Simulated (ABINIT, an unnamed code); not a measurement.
**SnS2 (P-3m1): G0W0 with ABINIT, start to end**

Aim: the G0W0 gap of SnS2 (P-3m1) on PBE, step by step.

Method: PBE and many-body steps on it, plane waves, in ABINIT 10.8.3.

**1. Set-up**

It takes space group P-3m1 (No. 164, trigonal). Conventional cell: a = 3.646 Å, b = 3.646 Å, c = 5.893 Å, α = 90.00°, β = 90.00°, γ = 120.00°. Sn has 6 S at 2.58 Å nearest. S has 3 Sn at 2.58 Å nearest. Farther neighbours and most contacts between anions are not listed.

As a file:

```cif
data_structure
_symmetry_space_group_name_H-M 'P 1'
_symmetry_Int_Tables_number 1
_cell_length_a 3.6456
_cell_length_b 3.6456
_cell_length_c 5.8934
_cell_angle_alpha 90.000
_cell_angle_beta 90.000
_cell_angle_gamma 120.000
_cell_volume 67.83
loop_
_atom_site_label
_atom_site_type_symbol
_atom_site_fract_x
_atom_site_fract_y
_atom_site_fract_z
_atom_site_occupancy
Sn1 Sn 0.00000 0.00000 0.00000 1
S2 S 0.33333 0.66667 0.25224 1
S3 S 0.66667 0.33333 0.74776 1
```

 The runs that relaxed it are not among those shown.

**2. Ground state**

This step: ABINIT 10.8.3; DFT, PBE, plane waves, norm-conserving pseudopotentials.

The ground-state density comes first.

Contents of run.abi:

```
acell 3*1.0 Angstrom
rprim 
  3.645599877581 0.000000028408 0.000000000000
  -1.822799963392 3.157182091815 0.000000000000
  0.000000000000 0.000000000000 5.893400000000
ntypat 2
znucl 50 16
natom 3
typat 1 2 2
xred 
  -0.000000000000 0.000000000000 0.000000000000
  0.333333333333 0.666666666667 0.252241545298
  0.666666666667 0.333333333333 0.747758454702
pp_dirpath "pseudos"
pseudos "Sn.upf, S.upf"
ecut 38
ngkpt 6 6 4
nshiftk 1
shiftk 0 0 0
kptopt 1
chksymbreak 0
nband 22
occopt 1
tolvrs 1e-10
nstep 60
prtwf 0
optforces 0
optstress 0
indata_prefix "in"
outdata_prefix "out"
tmpdata_prefix "tmp"
```

Command:

```sh
OMP_NUM_THREADS=1 mpirun -n 8 abinit run.abi > log
```

Numbers of over 12 decimals in the logs are rounded to 6 here.

What it wrote:

```text
.Version 10.8.3 of ABINIT. v10.8.2 released Aug 2026.

 Symmetries : space group P-3 m 1 (#164); Bravais hP (primitive hexag.)
================================================================================
 Values of the parameters that define the memory need of the present run
     intxc =       0    ionmov =       0      iscf =       7    lmnmax =       6
     lnmax =       6     mgfft =      64  mpssoang =       3    mqgrid =    3091
     natom =       3  nloc_mem =       1    nspden =       1   nspinor =       1
    nsppol =       1      nsym =      12    n1xccc =    2501    ntypat =       2
    occopt =       1   xclevel =       2
-    mband =          22        mffmem =           1         mkmem =           3
       mpw =        5155          nfft =      102400          nkpt =          24
================================================================================
  Rough estimation (10% accuracy) of disk space for files :
================================================================================

--------------------------------------------------------------------------------
------------- Echo of variables that govern the present computation ------------
--------------------------------------------------------------------------------
 -outvars: echo values of preprocessed input variables --------
            acell      1.8897261259E+00  1.8897261259E+00  1.8897261259E+00 Bohr

      chksymbreak           0
             ecut      3.80000000E+01 Hartree
-          fftalg         312

              ixc     -101130
              kpt      0.00000000E+00  0.00000000E+00  0.00000000E+00
                       1.66666667E-01  0.00000000E+00  0.00000000E+00
                       3.33333333E-01  0.00000000E+00  0.00000000E+00
                       5.00000000E-01  0.00000000E+00  0.00000000E+00
                       1.66666667E-01  1.66666667E-01  0.00000000E+00
                       3.33333333E-01  1.66666667E-01  0.00000000E+00
                       3.33333333E-01  3.33333333E-01  0.00000000E+00
                       0.00000000E+00  0.00000000E+00  2.50000000E-01
                       1.66666667E-01  0.00000000E+00  2.50000000E-01
   [... 13 further rows ...]
                       3.33333333E-01  1.66666667E-01  5.00000000E-01
                       3.33333333E-01  3.33333333E-01  5.00000000E-01
         kptrlatt        6    0    0      0    6    0      0    0    4
          kptrlen      4.13351120E+01
P           mkmem           3
            natom           3
            nband          22
            ngfft          40      40      64
             nkpt          24
            nstep          60
             nsym          12
           ntypat           2
              occ      2.000000  2.000000  2.000000  2.000000  2.000000  2.000000
                       2.000000  2.000000  2.000000  2.000000  2.000000  2.000000
                       2.000000  2.000000  2.000000  2.000000  2.000000  0.000000
                       0.000000  0.000000  0.000000  0.000000
        optforces           0
        optstress           0
            prtwf           0
            rprim      3.6455998776E+00  2.8408000000E-08  0.0000000000E+00
[...]
spgroup         164

           tolvrs      1.00000000E-10

             xred      0.0000000000E+00  0.0000000000E+00  0.0000000000E+00
[...]
znucl       50.00000   16.00000

================================================================================

 chkinp: Checking input parameters for consistency.

================================================================================
== DATASET  1 ==================================================================
-   mpi_nproc: 8, omp_nthreads: 1 (-1 if OMP is not activated)

--- !DatasetInfo
iteration_state: {dtset: 1, }
dimensions: {natom: 3, nkpt: 24, mband: 22, nsppol: 1, nspinor: 1, nspden: 1, mpw: 5155, }
cutoff_energies: {ecut:  38.0, pawecutdg:  -1.0, }
electrons: {nelect:   3.40000000E+01, charge:   0.00000000E+00, occopt:   1.00000000E+00, tsmear:   1.00000000E-02, }

 Real(R)+Recip(G) space primitive vectors, cartesian coordinates (Bohr,Bohr^-1):
 R(1)=  6.8891853  0.0000001  0.0000000  G(1)=  0.1451550  0.0838053  0.0000000
 R(2)= -3.4445927  5.9662095  0.0000000  G(2)= -0.0000000  0.1676106  0.0000000
 R(3)=  0.0000000  0.0000000 11.1369120  G(3)=  0.0000000  0.0000000  0.0897915
 Unit cell volume ucvol=  4.5775295E+02 bohr^3
 Angles (23,13,12)=  9.00000000E+01  9.00000000E+01  1.20000000E+02 degrees

 getcut: wavevector=  0.0000  0.0000  0.0000  ngfft=  40  40  64
         ecut(hartree)=     38.000   => boxcut(ratio)=   2.07090

--- Pseudopotential description ------------------------------------------------
- Sn Generated using ONCVPSP code by D. R. Hamann
- 50.00000  22.00000  171031                  znucl, zion, pspdat
12 -101130 2 -1 1628                          pspcod,pspxc,lmax,lloc,mmax
     nproj     2     2     2
  pspatm : epsatm=   27.31087254
         --- l  ekb(1:nproj) -->
[...]
pspatm: atomic psp has been read  and splines computed

- S Generated using ONCVPSP code by D. R. Hamann
- 16.00000   6.00000  220131                  znucl, zion, pspdat
12 -101130 2 -1 1148                          pspcod,pspxc,lmax,lloc,mmax
     nproj     2     2     2
  pspatm : epsatm=    9.04179067
         --- l  ekb(1:nproj) -->
[...]
pspatm: atomic psp has been read  and splines computed

   1.54341143E+03                                ecore*ucvol(ha*bohr**3)
--------------------------------------------------------------------------------

_setup2: Arith. and geom. avg. npw (full set) are    5122.229    5122.215

================================================================================

--- !BeginCycle
iteration_state: {dtset: 1, }
solver: {iscf: 7, nstep: 60, nline: 4, wfoptalg: 0, }
tolerances: {tolvrs: 1.00E-10, }

     iter   Etot(hartree)      deltaE(h)  residm     vres2
 ETOT  1  -243.03367148887    -2.430E+02 4.553E-01 2.720E+02
 ETOT  2  -243.60349587741    -5.698E-01 3.481E-02 4.201E+01
 ETOT  3  -243.60903402199    -5.538E-03 3.492E-03 1.025E+00
 ETOT  4  -243.60908801320    -5.399E-05 1.258E-03 1.699E-01
 ETOT  5  -243.60910493004    -1.692E-05 3.111E-03 3.106E-02
 ETOT  6  -243.60911381988    -8.890E-06 2.675E-04 4.745E-03
 ETOT  7  -243.60911404376    -2.239E-07 4.556E-04 1.065E-04
 ETOT  8  -243.60911404805    -4.284E-09 7.664E-05 2.414E-05
 ETOT  9  -243.60911404961    -1.561E-09 5.246E-05 1.370E-07
 ETOT 10  -243.60911404961    -7.475E-12 2.430E-05 3.034E-09
 ETOT 11  -243.60911404963    -1.475E-11 1.167E-05 8.083E-11

 At SCF step   11       vres2   =  8.08E-11 < tolvrs=  1.00E-10 =>converged.

--- !ResultsGS
iteration_state: {dtset: 1, }
comment   : Summary of ground state results
lattice_vectors:
- [  6.8891853,   0.0000001,   0.0000000, ]
- [ -3.4445927,   5.9662095,   0.0000000, ]
- [  0.0000000,   0.0000000,  11.1369120, ]
lattice_lengths: [   6.88919,    6.88919,   11.13691, ]
lattice_angles: [ 90.000,  90.000, 120.000, ] # degrees, (23, 13, 12)
lattice_volume:   4.5775295E+02
convergence: {deltae: -1.475E-11, res2:  8.083E-11, residm:  1.167E-05, diffor:  0.000E+00, }
etotal    :  -2.43609114E+02
entropy   :   0.00000000E+00
fermie    :   1.74424017E-01
cartesian_stress_tensor: null
pressure_GPa: null
xred      :
- [  0.0000E+00,   0.0000E+00,   0.0000E+00, Sn]
- [  3.3333E-01,   6.6667E-01,   2.5224E-01,  S]
- [  6.6667E-01,   3.3333E-01,   7.4776E-01,  S]
cartesian_forces: null
force_length_stats: {min: null, max: null, mean: null, }

 Integrated electronic density in atomic spheres:
 ------------------------------------------------
 Atom  Sphere_radius  Integrated_density
[...]
2        2.00000          3.87993762
    3        2.00000          3.87993762
================================================================================

 ----iterations are completed or convergence reached----

 Mean square residual over all n,k,spin=   69.469E-09; max=  11.668E-06
 reduced coordinates (array xred) for    3 atoms
       0.000000000000      0.000000000000      0.000000000000
       0.333333333333      0.666666666667      0.252241545298
       0.666666666667      0.333333333333      0.747758454702
 rms dE/dt=  0.0000E+00; max dE/dt=  0.0000E+00; dE/dt below (all hartree)
    1       0.000000000000      0.000000000000      0.000000000000
    2       0.000000000000      0.000000000000      0.000000000000
    3       0.000000000000      0.000000000000      0.000000000000

 cartesian coordinates (angstrom) at end:
    1      0.000000     0.000000     0.000000
    2     -1.6401e-08     2.104788     1.486560
    3      1.822800     1.052394     4.406840
 length scales=  1.889726125908  1.889726125908  1.889726125908 bohr
              =  1.000000000000  1.000000000000  1.000000000000 angstroms
 prteigrs : about to open file out_EIG
 Fermi (or HOMO) energy (hartree) =   0.17442   Average Vxc (hartree)=  -0.36157
 Eigenvalues (hartree) for nkpt=  24  k points:
 kpt#   1, nband= 22, wtk=  0.00694, kpt=  0.0000  0.0000  0.0000 (reduced coord)
  -4.56547   -2.94014   -2.94014   -2.93984   -0.59583   -0.59583   -0.59423   -0.59325
  -0.59325   -0.33108   -0.25664   -0.03453    0.15320    0.15320    0.16252    0.16252
   0.17442    0.24517    0.31108    0.37548    0.37548    0.50057
 prteigrs : prtvol=0 or 1, do not print more k-points.

--- !EnergyTerms
iteration_state     : {dtset: 1, }
comment             : Components of total free energy in Hartree
kinetic             :  8.49253377837942E+01
hartree             :  1.00301150375004E+02
xc                  : -3.33328615258505E+01
Ewald energy        : -1.11571466019950E+02
psp_core            :  3.37171267250915E+00
local_psp           : -2.84224220914264E+02
non_local_psp       : -3.07876642087242E+00
total_energy        : -2.43609114049629E+02
total_energy_eV     : -6.62894169544569E+03
band_energy         : -3.28252813623639E+01

== END DATASET(S) ==============================================================
================================================================================

 -outvars: echo values of variables after computation  --------
           etotal     -2.4360911405E+02
            nband          22
             nkpt          24
          spgroup         164
 [... the other variables as echoed above ...]

 Calculation completed.
```

Elapsed: 9.9 s, on 8 MPI ranks of AMD EPYC 9R45, shared host; peak memory 0.73 GiB.

This step gave:

```yaml
total_energy: -6628.9417 eV
gap: 1.448 eV
k_of_the_valence_top: 0, 0, 0
k_of_the_conduction_bottom: 0.5, 0, 0.25
least_direct_gap: 1.892 eV
```

The gap is indirect, with the least direct gap 0.44 eV higher.

(Part 1 of 3 ends here.)

[Paths, hosts, dates, memory and timing lines, banners, echoed tables and standing remarks are left out of the program output.]

[Logs are printed without paths, hosts, clocks, repeated set-up lines and the standing remarks that a program may print on its own settings, such as how far it seeks lower states.]

[Runs of the session that timed out or met a known fault of the program may be left out.]

[Hosts, paths, dates, database ids (printed as entryN), source tags and the programs' standing remarks are cut or masked in the printed files.]

[G0W0 gaps are taken among the corrected bands and points alone; a level outside them can change the order at an edge.]

[Where the unnamed code stands beside ABINIT at settings called matched, ABINIT's density can come from a denser mesh and the files from another edition; pairs whose starting gaps differed by over 0.03 eV were left out, so agreement reads better than it is.]
